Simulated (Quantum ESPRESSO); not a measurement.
# BaMn2P2: parallel and opposed starts

A self-consistent run ends on one state, which hangs on the start. Several orders of BaMn2P2 are started in Quantum ESPRESSO and their energies compared.

Program: Quantum ESPRESSO 7.5. Level of theory: PBEsol; plane waves with GBRV 1.5 PBEsol potentials, no spin-orbit coupling. Results are calculated unless marked as measured.

Experimental background.

“Nature of the Magnetic Order in BaMn2As2” (2009, arxiv:0907.4094) quotes from earlier work for BaMn2P2, tetragonal ThCr2Si2-type (quoted from earlier work): moment (ordered moment per Mn) 4.2 ± 0.1 μB [literature value cited for comparison; measurement temperature and sample form not stated …].

### 1. Set-up

Symmetry: I4/mmm, No. 139, tetragonal system. Conventional cell: a = 4.037 Å, b = 4.037 Å, c = 13.061 Å, α = 90.00°, β = 90.00°, γ = 90.00°. Nearest to Ba lie 8 P at 3.41 Å. Mn has 4 P at 2.46 Å nearest. P has 4 Mn at 2.46 Å and 4 Ba at 3.41 Å nearest. Farther neighbours are not listed.

The cell comes from the Crystallography Open Database.

### 2. Run 1 (ferro ++)

The signs are those of the starting moments on the seeded atoms, the atoms that are given a moment.

pw.in

```
&CONTROL
  calculation = 'scf'
  prefix = 'pwscf'
  outdir = './tmp'
  pseudo_dir = './pseudo'
  disk_io = 'nowf'
/
&SYSTEM
  ibrav = 0
  celldm(1) = 8
  nat = 5
  ntyp = 3
  ecutwfc = 40
  ecutrho = 280
  nbnd = 38
  occupations = 'smearing'
  smearing = 'fd'
  degauss = 0.00367493
  nspin = 2
  starting_magnetization(1) = 0
  starting_magnetization(2) = 0.2333
  starting_magnetization(3) = 0
/
&ELECTRONS
  conv_thr = 1d-08
  electron_maxstep = 150
  mixing_beta = 0.3
/
ATOMIC_SPECIES
Ba    137.3270 ba_pbesol_v1.uspp.F.UPF
Mn     54.9380 mn_pbesol_v1.5.uspp.F.UPF
P      30.9738 p_pbesol_v1.5.uspp.F.UPF
CELL_PARAMETERS alat
  -0.4768015228196    0.4768015228196    1.5426070571086
   0.4768015228196   -0.4768015228196    1.5426070571086
   0.4768015228196    0.4768015228196   -1.5426070571086
ATOMIC_POSITIONS crystal
Ba      0.0000000000    0.0000000000    0.0000000000
Mn      0.7500000000    0.2500000000    0.5000000000
Mn      0.2500000000    0.7500000000    0.5000000000
P       0.3570000000    0.3570000000    0.0000000000
P       0.6430000000    0.6430000000    0.0000000000
K_POINTS automatic
10 10 10 0 0 0
```

On the command line:

```console
$ OMP_NUM_THREADS=1 mpirun -n 4 pw.x -nk 4 -in pw.in > pw.out
```

The program printed:

```text
Program PWSCF v.7.5 starts

     Message from routine setup:
     using ibrav=0 with symmetry is DISCOURAGED, use correct ibrav instead

     K-points division:     npool     =       4
     Subspace diagonalization in iterative solution of the eigenvalue problem:

     G-vector sticks info
     --------------------
     sticks:   dense  smooth     PW     G-vecs:    dense   smooth      PW
     Sum        2957    1685    601                56809    24581    5149

     Using Slab Decomposition

     bravais-lattice index     =            0
     lattice parameter (alat)  =       8.0000  a.u.
     unit-cell volume          =     718.2250 (a.u.)^3
     number of atoms/cell      =            5
     number of atomic types    =            3
     number of electrons       =        50.00
     number of Kohn-Sham states=           38
     kinetic-energy cutoff     =      40.0000  Ry
     charge density cutoff     =     280.0000  Ry
     scf convergence threshold =      1.0E-08
     mixing beta               =       0.3000
     number of iterations used =            8  plain     mixing
     Exchange-correlation= SLA  PW   PSX  PSC
                           (   1   4  10   8   0   0   0)

     celldm(1)=   8.000000  celldm(2)=   0.000000  celldm(3)=   0.000000
     celldm(4)=   0.000000  celldm(5)=   0.000000  celldm(6)=   0.000000

     crystal axes: (cart. coord. in units of alat)
               a(1) = (  -0.476802   0.476802   1.542607 )
               a(2) = (   0.476802  -0.476802   1.542607 )
               a(3) = (   0.476802   0.476802  -1.542607 )

     reciprocal axes: (cart. coord. in units 2 pi/alat)
               b(1) = (  0.000000  1.048654  0.324127 )
               b(2) = (  1.048654  0.000000  0.324127 )
               b(3) = (  1.048654  1.048654  0.000000 )

     PseudoPot. # 1 for Ba read from file:
     ba_pbesol_v1.uspp.F.UPF
     Pseudo is Ultrasoft + core correction, Zval = 10.0
     Generated by new atomic code, or converted to UPF format
     Using radial grid of  907 points,  7 beta functions with:
                l(1) =   0
                l(2) =   0
                l(3) =   1
                l(4) =   1
                l(5) =   2
                l(6) =   2
                l(7) =   3
     Q(r) pseudized with  6 coefficients,  rinner =    1.700   1.700   1.700
                                                       1.700   1.700   1.700
                                                       1.700

     PseudoPot. # 2 for Mn read from file:
     mn_pbesol_v1.5.uspp.F.UPF
     Pseudo is Ultrasoft + core correction, Zval = 15.0
     Generated by new atomic code, or converted to UPF format
     Using radial grid of  859 points,  6 beta functions with:
                l(1) =   0
                l(2) =   0
                l(3) =   1
                l(4) =   1
                l(5) =   2
                l(6) =   2
     Q(r) pseudized with  8 coefficients,  rinner =    0.950   0.950   0.950
                                                       0.950   0.950

     PseudoPot. # 3 for P  read from file:
     p_pbesol_v1.5.uspp.F.UPF
     Pseudo is Ultrasoft + core correction, Zval =  5.0
     Generated by new atomic code, or converted to UPF format
     Using radial grid of  903 points,  6 beta functions with:
                l(1) =   0
                l(2) =   0
                l(3) =   1
                l(4) =   1
                l(5) =   2
                l(6) =   2
     Q(r) pseudized with  8 coefficients,  rinner =    1.300   1.300   1.300
                                                       1.300   1.300

     atomic species   valence    mass     pseudopotential
     Ba               10.00   137.32700     Ba( 1.00)
     Mn               15.00    54.93800     Mn( 1.00)
     P                 5.00    30.97380     P ( 1.00)

     Starting magnetic structure
     atomic species   magnetization
     Ba              0.000
     Mn              0.233
     P               0.000

     16 Sym. Ops., with inversion, found

   Cartesian axes

     site n.     atom                  positions (alat units)
         1        Ba     tau(   1) = (   0.0000000   0.0000000   0.0000000  )
         2        Mn     tau(   2) = (   0.0000000   0.4768015   0.7713035  )
         3        Mn     tau(   3) = (   0.4768015   0.0000000   0.7713035  )
         4        P      tau(   4) = (  -0.0000000   0.0000000   1.1014214  )
         5        P      tau(   5) = (  -0.0000000  -0.0000000   1.9837927  )

     number of k points=   102  Fermi-Dirac smearing, width (Ry)=  0.0037

     Number of k-points >= 100: set verbosity='high' to print them.

     Dense  grid:    56809 G-vectors     FFT dimensions: (  72,  72,  72)

     Smooth grid:    24581 G-vectors     FFT dimensions: (  60,  60,  60)

     Check: negative core charge=   -0.000025
     Generating pointlists ...
     new r_m :   0.3324 (alat units)  2.6592 (a.u.) for type    1
     new r_m :   0.2392 (alat units)  1.9138 (a.u.) for type    2
     new r_m :   0.2392 (alat units)  1.9138 (a.u.) for type    3

     Initial potential from superposition of free atoms

     starting charge      48.9857, renormalised to      50.0000

     negative rho (up, down):  4.909E-02 4.910E-02
     Starting wfcs are   47 randomized atomic wfcs

     Self-consistent Calculation

     iteration #  1     ecut=    40.00 Ry     beta= 0.30
     Davidson diagonalization with overlap
     ethr =  1.00E-02,  avg # of iterations =  3.9

     negative rho (up, down):  4.710E-02 4.713E-02

     total energy              =    -522.92616529 Ry
     estimated scf accuracy    <       2.00472854 Ry

     total magnetization       =     5.15 Bohr mag/cell
     absolute magnetization    =     5.52 Bohr mag/cell

     iteration #  2     ecut=    40.00 Ry     beta= 0.30
     Davidson diagonalization with overlap
     ethr =  4.01E-03,  avg # of iterations =  2.4

     negative rho (up, down):  4.675E-02 4.680E-02

     total energy              =    -522.97013160 Ry
     estimated scf accuracy    <       4.77918058 Ry

     total magnetization       =     3.98 Bohr mag/cell
     absolute magnetization    =     4.80 Bohr mag/cell

     iteration #  3     ecut=    40.00 Ry     beta= 0.30
     Davidson diagonalization with overlap
     ethr =  4.01E-03,  avg # of iterations =  1.4

     negative rho (up, down):  4.533E-02 4.547E-02

     total energy              =    -523.48124107 Ry
     estimated scf accuracy    <       0.11291034 Ry

     total magnetization       =     5.66 Bohr mag/cell
     absolute magnetization    =     6.12 Bohr mag/cell

     [... further iterations left out ...]

     iteration # 17     ecut=    40.00 Ry     beta= 0.30
     Davidson diagonalization with overlap
     ethr =  1.97E-10,  avg # of iterations =  4.4

     negative rho (up, down):  4.377E-02 4.400E-02

     total energy              =    -523.50002247 Ry
     estimated scf accuracy    <       0.00000003 Ry

     total magnetization       =     5.05 Bohr mag/cell
     absolute magnetization    =     5.72 Bohr mag/cell

     iteration # 18     ecut=    40.00 Ry     beta= 0.30
     Davidson diagonalization with overlap
     ethr =  6.35E-11,  avg # of iterations =  4.6

     negative rho (up, down):  4.377E-02 4.401E-02

     total energy              =    -523.50002014 Ry
     estimated scf accuracy    <       0.00000006 Ry

     total magnetization       =     5.03 Bohr mag/cell
     absolute magnetization    =     5.70 Bohr mag/cell

     iteration # 19     ecut=    40.00 Ry     beta= 0.30
     Davidson diagonalization with overlap
     ethr =  6.35E-11,  avg # of iterations =  5.4

     negative rho (up, down):  4.377E-02 4.401E-02

     total energy              =    -523.50002433 Ry
     estimated scf accuracy    <       0.00000004 Ry

     total magnetization       =     5.06 Bohr mag/cell
     absolute magnetization    =     5.73 Bohr mag/cell

     iteration # 20     ecut=    40.00 Ry     beta= 0.30
     Davidson diagonalization with overlap
     ethr =  6.35E-11,  avg # of iterations =  4.0

     negative rho (up, down):  4.377E-02 4.401E-02

     Magnetic moment per site  (integrated on atomic sphere of radius R)
     atom   1 (R=0.332)  charge=  7.8984  magn= -0.0006
     atom   2 (R=0.239)  charge= 13.1158  magn=  2.4831
     atom   3 (R=0.239)  charge= 13.1158  magn=  2.4831
     atom   4 (R=0.239)  charge=  3.0307  magn= -0.1034
     atom   5 (R=0.239)  charge=  3.0307  magn= -0.1034

     End of self-consistent calculation

     Number of k-points >= 100: set verbosity='high' to print the bands.

     the Fermi energy is    10.1472 ev

!    total energy              =    -523.50002507 Ry
     estimated scf accuracy    <          6.3E-10 Ry
     smearing contrib. (-TS)   =      -0.00349224 Ry
     internal energy E=F+TS    =    -523.49653283 Ry

     The total energy is F=E-TS. E is the sum of the following terms:
     one-electron contribution =    -369.45450927 Ry
     hartree contribution      =     202.90596170 Ry
     xc contribution           =     -91.85313097 Ry
     ewald contribution        =    -265.09485429 Ry

     total magnetization       =     5.05 Bohr mag/cell
     absolute magnetization    =     5.72 Bohr mag/cell

     convergence has been achieved in  20 iterations

=------------------------------------------------------------------------------=
   JOB DONE.
=------------------------------------------------------------------------------=
```

Elapsed: 7.4 min, on 4 MPI ranks of Arm Neoverse V2, shared host; peak memory 1 GiB; 30 min of CPU time.

Spin moment in the atom's sphere by atom:

```
atom  spin moment in the atom's sphere (μB)
 Ba1                                   0.00
 Mn2                                   2.48
 Mn3                                   2.48
  P4                                  -0.10
  P5                                  -0.10
```

This step gave:

```yaml
smearing_term_ts: 0.04751 eV
magnetization: 5.046 μB
absolute_magnetization: 5.718 μB
final_state: ferromagnetic
```

Spin density in the ac plane of the conventional cell at fractional y = 0.000, with atoms of Ba and Mn and P within 0.2 Å of it.

Values in e/Å³, 24 rows by 14 columns, each cell a mean:
```
 0.0  0.0  0.0  0.0  0.0  0.0  0.0  0.0  0.0  0.0  0.0  0.0  0.0  0.0
 0.0  0.0  0.0  0.0  0.0  0.0  0.0  0.0  0.0  0.0  0.0  0.0  0.0  0.0
 0.0  0.0  0.0  0.0  0.0  0.0  0.0  0.0  0.0  0.0  0.0  0.0  0.0  0.0
 0.0  0.0  0.0  0.0  0.0  0.0  0.0  0.0  0.0  0.0  0.0  0.0  0.0  0.0
 0.0  0.0  0.0  0.0  0.1  0.2  0.4  0.6  0.3  0.2  0.1  0.0  0.0  0.0
 0.0  0.0  0.0  0.1  0.3  1.1  2.8  3.4  2.2  0.6  0.1  0.0  0.0  0.0
 0.0  0.0  0.0  0.0  0.2  0.8  2.1  2.5  1.5  0.5  0.1  0.0  0.0  0.0
 0.0  0.0  0.0  0.0  0.0  0.1  0.2  0.2  0.2  0.1  0.0  0.0  0.0  0.0
-0.1  0.0  0.0  0.0  0.0  0.0  0.0  0.0  0.0  0.0  0.0  0.0  0.0  0.0
 0.0  0.0  0.0  0.0  0.0  0.0  0.0  0.0  0.0  0.0  0.0  0.0  0.0  0.0
 0.0  0.0  0.0  0.0  0.0  0.0  0.0  0.0  0.0  0.0  0.0  0.0  0.0  0.0
 0.0  0.0  0.0  0.0  0.0  0.0  0.0  0.0  0.0  0.0  0.0  0.0  0.0  0.0
 0.0  0.0  0.0  0.0  0.0  0.0  0.0  0.0  0.0  0.0  0.0  0.0  0.0  0.0
 0.0  0.0  0.0  0.0  0.0  0.0  0.0  0.0  0.0  0.0  0.0  0.0  0.0  0.0
 0.0  0.0  0.0  0.0  0.0  0.0  0.0  0.0  0.0  0.0  0.0  0.0  0.0  0.0
-0.1  0.0  0.0  0.0  0.0  0.0  0.0  0.0  0.0  0.0  0.0  0.0  0.0  0.0
 0.0  0.0  0.0  0.0  0.1  0.2  0.4  0.6  0.3  0.1  0.0  0.0  0.0  0.0
 0.0  0.0  0.0  0.1  0.3  1.2  2.9  3.4  2.2  0.6  0.1  0.0  0.0  0.0
 0.0  0.0  0.0  0.1  0.2  0.8  2.0  2.4  1.5  0.5  0.1  0.0  0.0  0.0
 0.0  0.0  0.0  0.0  0.1  0.1  0.2  0.2  0.2  0.1  0.0  0.0  0.0  0.0
 0.0  0.0  0.0  0.0  0.0  0.0  0.0  0.0  0.0  0.0  0.0  0.0  0.0  0.0
 0.0  0.0  0.0  0.0  0.0  0.0  0.0  0.0  0.0  0.0  0.0  0.0  0.0  0.0
 0.0  0.0  0.0  0.0  0.0  0.0  0.0  0.0  0.0  0.0  0.0  0.0  0.0  0.0
 0.0  0.0  0.0  0.0  0.0  0.0  0.0  0.0  0.0  0.0  0.0  0.0  0.0  0.0
```
Columns run along a (4.0 Å), rows up along c (13.1 Å), edges of the conventional cell, whose origin can differ from the input's. Atoms in or near the plane, at fractional coordinates: Ba at (0.00, 0.00), Mn at (0.50, 0.75), Mn at (0.50, 0.25), P at (0.00, 0.36), P at (0.00, 0.64).

Valence density in the ac plane of the conventional cell at fractional y = 0.000, with atoms of Ba and Mn and P within 0.2 Å of it. It is the smooth field of the valence electrons, not physical close to the nuclei.

Ten steps, logarithmic in the rise over the least value, from '0' (-1 e/Å³) to '9' (14 e/Å³), each cell a mean:
```
45554333334554
55443333333445
33333333333333
33333333333333
33334466543333
33345899964333
44445799864444
44444445444444
54444333334444
44443333334444
44333333333344
33333333333333
33333333333333
44433333333444
44444333334444
54444333344444
44444566544444
44445899964444
33334799864333
33333445443333
33333333333333
44333333333334
55543333334455
04554333334553
```
Columns run along a (4.0 Å), rows up along c (13.1 Å), edges of the conventional cell, whose origin can differ from the input's. Atoms in or near the plane, at fractional coordinates: Ba at (0.00, 0.00), Mn at (0.50, 0.75), Mn at (0.50, 0.25), P at (0.00, 0.36), P at (0.00, 0.64).

[end of part 1 of 3]

[Logs and program files are shortened in this print: banners, set-up blocks, solver, clock and traceback lines can be left out without a mark of their own.]

[Logs are printed without paths, hosts, clocks, repeated set-up lines and the standing remarks that a program may print on its own settings, such as how far it seeks lower states.]

[Hosts, paths, dates, database ids (printed as entryN), source tags and the programs' standing remarks are cut or masked in the printed files.]

[Where a cell is said to come from a database of computed structures, the database is the Materials Project.]
